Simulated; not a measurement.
# Preparing ZnO (P6_3mc) as a host crystal, part 3 of 3

Aim: the runs on the perfect crystal ZnO (P6_3mc) that a defect calculation needs first.

Plane-wave PAW DFT, LDA; relaxation of the host's cell and atoms (the session's first sound run).

So far. Step 3 (Dielectric tensors of the host): The principal values of the electronic dielectric tensor are 5.17, 5.17 and 5.22. The principal values of the static dielectric tensor are 9.39, 9.39 and 10.09.

## 7. Defect free supercell relaxed from displaced atoms

This step: plane-wave PAW DFT, LDA; relaxation of the defect-free supercell from random displacements, a test of the host's stability.

The input, pristine.rattled/input.yaml:

```yaml
crystal:
  lattice:
    - [9.5607085009, 5.5198775127, 0.0]
    - [-9.5607084023, 5.5198776836, 0.0]
    - [0.0, 0.0, 10.3059873851]
  atoms:
    - { symbol: Zn, position: [0.0, 0.1666666666, 0.2494035838] }
    - { symbol: Zn, position: [0.1666666666, 0.0, 0.2494035838] }
    - { symbol: Zn, position: [0.3333333334, 0.3333333333, 0.2494035838] }
    - { symbol: Zn, position: [0.0, 0.3333333334, 0.4994035838] }
    - { symbol: Zn, position: [0.1666666666, 0.1666666667, 0.4994035838] }
    - { symbol: Zn, position: [0.3333333334, 0.0, 0.4994035838] }
    - { symbol: O, position: [0.0, 0.3333333334, 0.1885964162] }
    - { symbol: O, position: [0.1666666666, 0.1666666667, 0.1885964162] }
    - { symbol: O, position: [0.3333333334, 0.0, 0.1885964162] }
    - { symbol: O, position: [0.0, 0.1666666666, 0.4385964162] }
    - { symbol: O, position: [0.1666666666, 0.0, 0.4385964162] }
    - { symbol: O, position: [0.3333333334, 0.3333333333, 0.4385964162] }
    - { symbol: Zn, position: [0.0, 0.1666666666, 0.7494035837] }
    - { symbol: Zn, position: [0.1666666666, 0.0, 0.7494035837] }
    - { symbol: Zn, position: [0.3333333334, 0.3333333333, 0.7494035837] }
    - { symbol: Zn, position: [0.0, 0.3333333334, 0.9994035838] }
    - { symbol: Zn, position: [0.1666666666, 0.1666666667, 0.9994035838] }
    - { symbol: Zn, position: [0.3333333334, 0.0, 0.9994035838] }
    - { symbol: O, position: [0.0, 0.3333333334, 0.6885964162] }
    - { symbol: O, position: [0.1666666666, 0.1666666667, 0.6885964162] }
    - { symbol: O, position: [0.3333333334, 0.0, 0.6885964162] }
    - { symbol: O, position: [0.0, 0.1666666666, 0.9385964162] }
    - { symbol: O, position: [0.1666666666, 0.0, 0.9385964162] }
    - { symbol: O, position: [0.3333333334, 0.3333333333, 0.9385964162] }
    - { symbol: Zn, position: [0.0, 0.6666666666, 0.2494035838] }
    - { symbol: Zn, position: [0.1666666666, 0.5, 0.2494035838] }
    - { symbol: Zn, position: [0.3333333334, 0.8333333333, 0.2494035838] }
    - { symbol: Zn, position: [0.0, 0.8333333333, 0.4994035838] }
    - { symbol: Zn, position: [0.1666666666, 0.6666666667, 0.4994035838] }
    - { symbol: Zn, position: [0.3333333334, 0.5, 0.4994035838] }
[... 60 atom lines left out ...]
    - { symbol: O, position: [0.5, 0.8333333333, 0.6885964162] }
    - { symbol: O, position: [0.6666666666, 0.6666666667, 0.6885964162] }
    - { symbol: O, position: [0.8333333333, 0.5, 0.6885964162] }
    - { symbol: O, position: [0.5, 0.6666666666, 0.9385964162] }
    - { symbol: O, position: [0.6666666666, 0.5, 0.9385964162] }
    - { symbol: O, position: [0.8333333333, 0.8333333333, 0.9385964162] }
basis:
  ecutwfc: 420
  xc_grid: 2
hamiltonian:
  xc: lda
kpoints:
  mp_grid: { grid: [1, 1, 1] }
scf:
  occupations: { method: fermi_dirac, width: 0.01 }
  max_iter: 80
output:
  forces: true
relax:
  f_tol: 0.01
  max_steps: 120
  random_displacement: { amplitude: 0.08, seed: 3461 }
checkpoint:
  write: "../pristine.rattled.run"
  compress: false
  write_wavefunctions: false
  write_every: 100000
```

Launch:

```console
> dft run input.yaml --threads 4 --pin off --max-ram 7536MiB --backend cpu --events-out ev --progress --plain --runs-dir out
```

Numbers of over 12 decimals in the logs are rounded to 6 here.

The log of the run:

```text
[...]
Crystal: 96 atoms, lattice volume = 1087.775 Å³
Basis set: ecut = 420 eV, 21287 PW (Γ), exchange–correlation on 150×150×144 points (8 copies of the dense FFT grid, shifted against one another)
Bands: 528, of which v1, the nominal top of the filled ones, is band 432 counted from 1 (431 counted from 0)
Symmetry: 1 space group operations
k-points: 1
[...]
SCF iter   1: F=—  HF=-182490.892704 eV  |F-HF|=—  |Δ(HF+E_count)|=         —  Δρ=1.75e-2  dr2=2.74e0  ethr=1.77e-3  ⟨swp⟩=7.0  Hψ=2220  notcnv=0
[...]
SCF iter   8: F=-182490.132815 eV  HF=-182490.132816 eV  |F-HF|=6.52e-7  |Δ(HF+E_count)|=   1.30e-6  Δρ=9.29e-6  dr2=1.53e-6  ethr=2.89e-10  ⟨swp⟩=3.0  Hψ=1396  notcnv=0
SCF 1 converged in 8 iterations: F = -182490.132815 eV  dr2 = 1.53e-6
[...]
relax step   1: F+E_penalty+E_count = -182490.13281548 eV  Δ(F+E_penalty+E_count) = +0.000e0 eV  max|allowed force component| = 1.845e0 eV/Å  Δτ_max = 0.0000 Å  (8 SCF iters, dr2 threshold 2.50e-6 eV, accepted)
[...]
relax step   2: F+E_penalty+E_count = -182492.19245078 eV  Δ(F+E_penalty+E_count) = -2.060e0 eV  max|allowed force component| = 1.177e0 eV/Å  Δτ_max = 0.0452 Å  (7 SCF iters, dr2 threshold 1.00e-4 eV, accepted)
relax step   3: F+E_penalty+E_count = -182493.84373804 eV  Δ(F+E_penalty+E_count) = -1.651e0 eV  max|allowed force component| = 2.317e-2 eV/Å  Δτ_max = 0.0728 Å  (7 SCF iters, dr2 threshold 8.65e-5 eV, accepted)
relax step   4: F+E_penalty+E_count = -182493.84374631 eV  Δ(F+E_penalty+E_count) = -8.273e-6 eV  max|allowed force component| = 2.306e-2 eV/Å  Δτ_max = 0.0000 Å  (5 SCF iters, accepted)
SCF iter   1: F=—  HF=-182493.843940 eV  |F-HF|=—  |Δ(HF+E_count)|=         —  Δρ=6.39e-4  dr2=1.80e-3  ethr=2.33e-6  ⟨swp⟩=5.0  Hψ=1127  notcnv=0  defer=87
[...]
SCF iter   6: F=-182493.844584 eV  HF=-182493.844584 eV  |F-HF|=9.46e-8  |Δ(HF+E_count)|=   4.13e-8  Δρ=3.14e-6  dr2=8.44e-8  ethr=1.16e-11  ⟨swp⟩=4.0  Hψ=1768  notcnv=0
SCF 5 converged in 6 iterations: F = -182493.844584 eV  dr2 = 8.44e-8
relax step   5: F+E_penalty+E_count = -182493.84458372 eV  Δ(F+E_penalty+E_count) = -8.374e-4 eV  max|allowed force component| = 7.577e-4 eV/Å  Δτ_max = 0.0054 Å  (6 SCF iters, accepted)
SCF converged after 6 iterations
Free energy (F): -182493.844584 eV
[...]
Internal energy: -182493.844584 eV  (E = F + TS)
E sigma→0 (E₀):  -182493.844584 eV
Fermi energy:    7.949497 eV
[...]
--- Forces (eV/Å), atoms counted from 1 ---
  atom   1  Zn    -0.00033509    -0.00004009    -0.00026317
  atom   2  Zn     0.00011944    -0.00009622     0.00033251
  atom   3  Zn    -0.00018116    -0.00052730    -0.00020269
  atom   4  Zn    -0.00018843    -0.00002713    -0.00001643
  atom   5  Zn    -0.00051238    -0.00023843    -0.00004578
  atom   6  Zn    -0.00013536     0.00027005     0.00005000
  atom   7  O      0.00002843    -0.00004754    -0.00012568
  atom   8  O     -0.00008436    -0.00019221    -0.00014685
  atom   9  O      0.00006514    -0.00013449    -0.00040376
  atom  10  O     -0.00036914     0.00011468     0.00033667
  atom  11  O      0.00008903     0.00004389     0.00003476
  atom  12  O     -0.00034079    -0.00020092     0.00029079
  atom  13  Zn     0.00003713     0.00001026     0.00035714
  atom  14  Zn    -0.00002540     0.00024920    -0.00036879
  atom  15  Zn    -0.00026373    -0.00006443    -0.00005995
  atom  16  Zn     0.00006990     0.00047945    -0.00015940
  atom  17  Zn     0.00004290    -0.00036420    -0.00010028
  atom  18  Zn    -0.00003120     0.00008837    -0.00041380
  atom  19  O     -0.00008299    -0.00010865     0.00029731
  atom  20  O     -0.00014740    -0.00009934    -0.00014476
  atom  21  O     -0.00004236     0.00030258     0.00008344
  atom  22  O      0.00019531    -0.00028299    -0.00000230
  atom  23  O      0.00003044    -0.00005266    -0.00044458
  atom  24  O     -0.00004779     0.00011828    -0.00028307
  atom  25  Zn     0.00021795    -0.00038863    -0.00024180
  atom  26  Zn     0.00001135    -0.00006771     0.00004053
  atom  27  Zn    -0.00031786    -0.00009051     0.00000569
  atom  28  Zn     0.00017961    -0.00020573    -0.00016344
  atom  29  Zn    -0.00014127     0.00009928    -0.00014516
  atom  30  Zn     0.00021578     0.00004227     0.00013850
  atom  31  O      0.00035477    -0.00027910     0.00008477
  atom  32  O     -0.00008608    -0.00006534     0.00006907
  atom  33  O      0.00013743     0.00000897    -0.00010422
  atom  34  O      0.00023325    -0.00008817     0.00007783
  atom  35  O     -0.00007935     0.00015800     0.00025433
  atom  36  O     -0.00014037     0.00014414    -0.00005559
  atom  37  Zn     0.00011872     0.00005062    -0.00009326
  atom  38  Zn    -0.00003554     0.00046792    -0.00017993
  atom  39  Zn    -0.00024755    -0.00020103    -0.00000082
  atom  40  Zn     0.00031506     0.00046122     0.00005882
[...]
atom  85  Zn     0.00004075     0.00038321     0.00013149
  atom  86  Zn    -0.00026213     0.00011786    -0.00024159
  atom  87  Zn     0.00014860     0.00007436     0.00012968
  atom  88  Zn    -0.00010248    -0.00006773    -0.00020461
  atom  89  Zn     0.00006572     0.00038142     0.00011400
  atom  90  Zn     0.00004810    -0.00030592    -0.00012983
  atom  91  O      0.00012241     0.00026702     0.00027077
  atom  92  O      0.00008654    -0.00005346     0.00014479
  atom  93  O     -0.00002392    -0.00017826     0.00029348
  atom  94  O     -0.00005253     0.00021424     0.00027850
  atom  95  O      0.00016331    -0.00010554    -0.00007330
  atom  96  O      0.00038379    -0.00000800     0.00023755
  max |Σ_I F_I| component: 2.36e-5 eV/Å
--- Relaxed structure (5 steps of the walk, 5 accepted, 0 SCFs on fresh bases) ---
  F+E_penalty+E_count = -182493.84458372 eV   max|allowed force component| = 7.577e-4 eV/Å
  atoms:
    - { symbol: Zn, position: [0.000244, 0.166923, 0.248947] }
    - { symbol: Zn, position: [0.166894, 0.000268, 0.248940] }
    - { symbol: Zn, position: [0.333590, 0.333615, 0.248951] }
    - { symbol: Zn, position: [0.000229, 0.333567, 0.498936] }
    - { symbol: Zn, position: [0.166925, 0.166923, 0.498954] }
    - { symbol: Zn, position: [0.333546, 0.000224, 0.498947] }
    - { symbol: O, position: [0.000222, 0.333581, 0.188241] }
    - { symbol: O, position: [0.166920, 0.166947, 0.188242] }
    - { symbol: O, position: [0.333563, 0.000255, 0.188259] }
    - { symbol: O, position: [0.000248, 0.166907, 0.438236] }
    - { symbol: O, position: [0.166894, 0.000248, 0.438234] }
    - { symbol: O, position: [0.333584, 0.333592, 0.438240] }
    - { symbol: Zn, position: [0.000224, 0.166907, 0.748932] }
    - { symbol: Zn, position: [0.166882, 0.000241, 0.748974] }
    - { symbol: Zn, position: [0.333564, 0.333585, 0.748952] }
    - { symbol: Zn, position: [0.000192, 0.333568, 0.998950] }
    - { symbol: Zn, position: [0.166892, 0.166936, 0.998951] }
    - { symbol: Zn, position: [0.333538, 0.000239, 0.998970] }
    - { symbol: O, position: [0.000212, 0.333568, 0.688227] }
    - { symbol: O, position: [0.166900, 0.166913, 0.688247] }
    - { symbol: O, position: [0.333533, 0.000224, 0.688240] }
    - { symbol: O, position: [0.000221, 0.166923, 0.938229] }
    - { symbol: O, position: [0.166877, 0.000254, 0.938264] }
    - { symbol: O, position: [0.333557, 0.333600, 0.938245] }
    - { symbol: Zn, position: [0.000250, 0.666961, 0.248956] }
    - { symbol: Zn, position: [0.166885, 0.500257, 0.248937] }
    - { symbol: Zn, position: [0.333572, 0.833586, 0.248950] }
    - { symbol: Zn, position: [0.000226, 0.833598, 0.498956] }
    - { symbol: Zn, position: [0.166894, 0.666905, 0.498957] }
    - { symbol: Zn, position: [0.333553, 0.500248, 0.498937] }
    - { symbol: O, position: [0.000221, 0.833608, 0.188236] }
    - { symbol: O, position: [0.166898, 0.666931, 0.188238] }
    - { symbol: O, position: [0.333562, 0.500268, 0.188244] }
    - { symbol: O, position: [0.000242, 0.666937, 0.438245] }
    - { symbol: O, position: [0.166885, 0.500241, 0.438229] }
    - { symbol: O, position: [0.333562, 0.833567, 0.438242] }
    - { symbol: Zn, position: [0.000220, 0.666922, 0.748947] }
    - { symbol: Zn, position: [0.166866, 0.500226, 0.748957] }
    - { symbol: Zn, position: [0.333556, 0.833569, 0.748951] }
    - { symbol: Zn, position: [0.000187, 0.833588, 0.998944] }
    - { symbol: Zn, position: [0.166871, 0.666919, 0.998946] }
    - { symbol: Zn, position: [0.333538, 0.500258, 0.998953] }
    - { symbol: O, position: [0.000214, 0.833590, 0.688248] }
    - { symbol: O, position: [0.166880, 0.666902, 0.688249] }
    - { symbol: O, position: [0.333532, 0.500233, 0.688230] }
    - { symbol: O, position: [0.000215, 0.666934, 0.938240] }
    - { symbol: O, position: [0.166862, 0.500243, 0.938248] }
    - { symbol: O, position: [0.333546, 0.833582, 0.938246] }
    - { symbol: Zn, position: [0.500224, 0.166927, 0.248964] }
    - { symbol: Zn, position: [0.666907, 0.000285, 0.248918] }
    - { symbol: Zn, position: [0.833562, 0.333597, 0.248946] }
    - { symbol: Zn, position: [0.500246, 0.333582, 0.498954] }
    - { symbol: Zn, position: [0.666895, 0.166911, 0.498946] }
    - { symbol: Zn, position: [0.833564, 0.000249, 0.498926] }
    - { symbol: O, position: [0.500245, 0.333599, 0.188241] }
    - { symbol: O, position: [0.666892, 0.166943, 0.188225] }
    - { symbol: O, position: [0.833568, 0.000265, 0.188232] }
    - { symbol: O, position: [0.500218, 0.166900, 0.438252] }
    - { symbol: O, position: [0.666903, 0.000258, 0.438213] }
    - { symbol: O, position: [0.833565, 0.333578, 0.438236] }
    - { symbol: Zn, position: [0.500198, 0.166892, 0.748941] }
    - { symbol: Zn, position: [0.666891, 0.000250, 0.748947] }
    - { symbol: Zn, position: [0.833550, 0.333578, 0.748933] }
    - { symbol: Zn, position: [0.500217, 0.333585, 0.998947] }
    - { symbol: Zn, position: [0.666866, 0.166934, 0.998932] }
    - { symbol: Zn, position: [0.833549, 0.000260, 0.998940] }
    - { symbol: O, position: [0.500226, 0.333576, 0.688245] }
    - { symbol: O, position: [0.666879, 0.166909, 0.688238] }
    - { symbol: O, position: [0.833551, 0.000249, 0.688220] }
    - { symbol: O, position: [0.500189, 0.166907, 0.938235] }
    - { symbol: O, position: [0.666882, 0.000265, 0.938238] }
    - { symbol: O, position: [0.833544, 0.333595, 0.938228] }
    - { symbol: Zn, position: [0.500231, 0.666934, 0.248951] }
    - { symbol: Zn, position: [0.666915, 0.500270, 0.248937] }
    - { symbol: Zn, position: [0.833543, 0.833587, 0.248947] }
    - { symbol: Zn, position: [0.500247, 0.833593, 0.498935] }
    - { symbol: Zn, position: [0.666887, 0.666892, 0.498946] }
    - { symbol: Zn, position: [0.833582, 0.500258, 0.498935] }
    - { symbol: O, position: [0.500240, 0.833601, 0.188231] }
    - { symbol: O, position: [0.666888, 0.666920, 0.188227] }
    - { symbol: O, position: [0.833590, 0.500280, 0.188248] }
    - { symbol: O, position: [0.500229, 0.666913, 0.438238] }
    - { symbol: O, position: [0.666908, 0.500242, 0.438232] }
    - { symbol: O, position: [0.833547, 0.833568, 0.438237] }
    - { symbol: Zn, position: [0.500200, 0.666898, 0.748928] }
    - { symbol: Zn, position: [0.666896, 0.500240, 0.748953] }
    - { symbol: Zn, position: [0.833533, 0.833576, 0.748932] }
    - { symbol: Zn, position: [0.500221, 0.833587, 0.998940] }
    - { symbol: Zn, position: [0.666862, 0.666910, 0.998933] }
    - { symbol: Zn, position: [0.833562, 0.500266, 0.998956] }
    - { symbol: O, position: [0.500223, 0.833581, 0.688229] }
    - { symbol: O, position: [0.666873, 0.666897, 0.688236] }
    - { symbol: O, position: [0.833563, 0.500253, 0.688228] }
    - { symbol: O, position: [0.500201, 0.666914, 0.938222] }
    - { symbol: O, position: [0.666888, 0.500253, 0.938244] }
    - { symbol: O, position: [0.833526, 0.833586, 0.938225] }
```

Run time: 2 min. Hardware: 4 threads of Arm Neoverse N1, shared host; peak memory 1.6 GiB.

Relaxation path:

```
step  energy less that of the first step (eV)  largest force component (eV/Å)
   1                                   0.0000                          1.8451
   2                                  -2.0596                          1.1766
   3                                  -3.7109                          0.0232
   4                                  -3.7109                          0.0231
   5                                  -3.7118                          0.0008
```

The relaxation ends 39 meV an atom lower than the displaced start, with a largest force component of 7.6e-4 eV/Å.

## 8. Summary of results

* primitive cell vectors, lengths: 3.187, 3.187, 5.153 Å
* electronic dielectric constant: principal values (5.17, 5.17, 5.22)
* static dielectric constant: principal values (9.39, 9.39, 10.09)
* gap on the k-mesh of the response run (PBEsol): 0.75 eV
* supercell relaxed in its symmetry less the displaced and relaxed one: 0.000 eV
* energy an atom at the zone centre alone less that on the dense mesh: 0.007 eV

What this shows: Step 7: The energy fell by 3.712 eV from the randomly displaced start; the atoms end within 0.005 Å of the sites as typed, once the mean shift is taken out. The displaced cell ends within 0.01 eV of the symmetric one relaxed in its symmetry, so no lower structure shows in this supercell. The k-mesh can miss the band edges, so this gap is an upper bound at this level. All at zero temperature.

[Logs are printed without paths, hosts, clocks, repeated set-up lines and the standing remarks that a program may print on its own settings, such as how far it seeks lower states.]

[Hosts, paths, dates, database ids (printed as entryN), source tags and the programs' standing remarks are cut or masked in the printed files.]

[Runs of the host that timed out are not shown.]

[For some hosts the program warned that the k-mesh of the response run may be too coarse for force constants and the static dielectric constant; such warnings are not always shown.]

[The program warned that the k-mesh of a response run behind this text may be too coarse: force constants, and the static dielectric constant and all else formed from them, are not shown converged.]
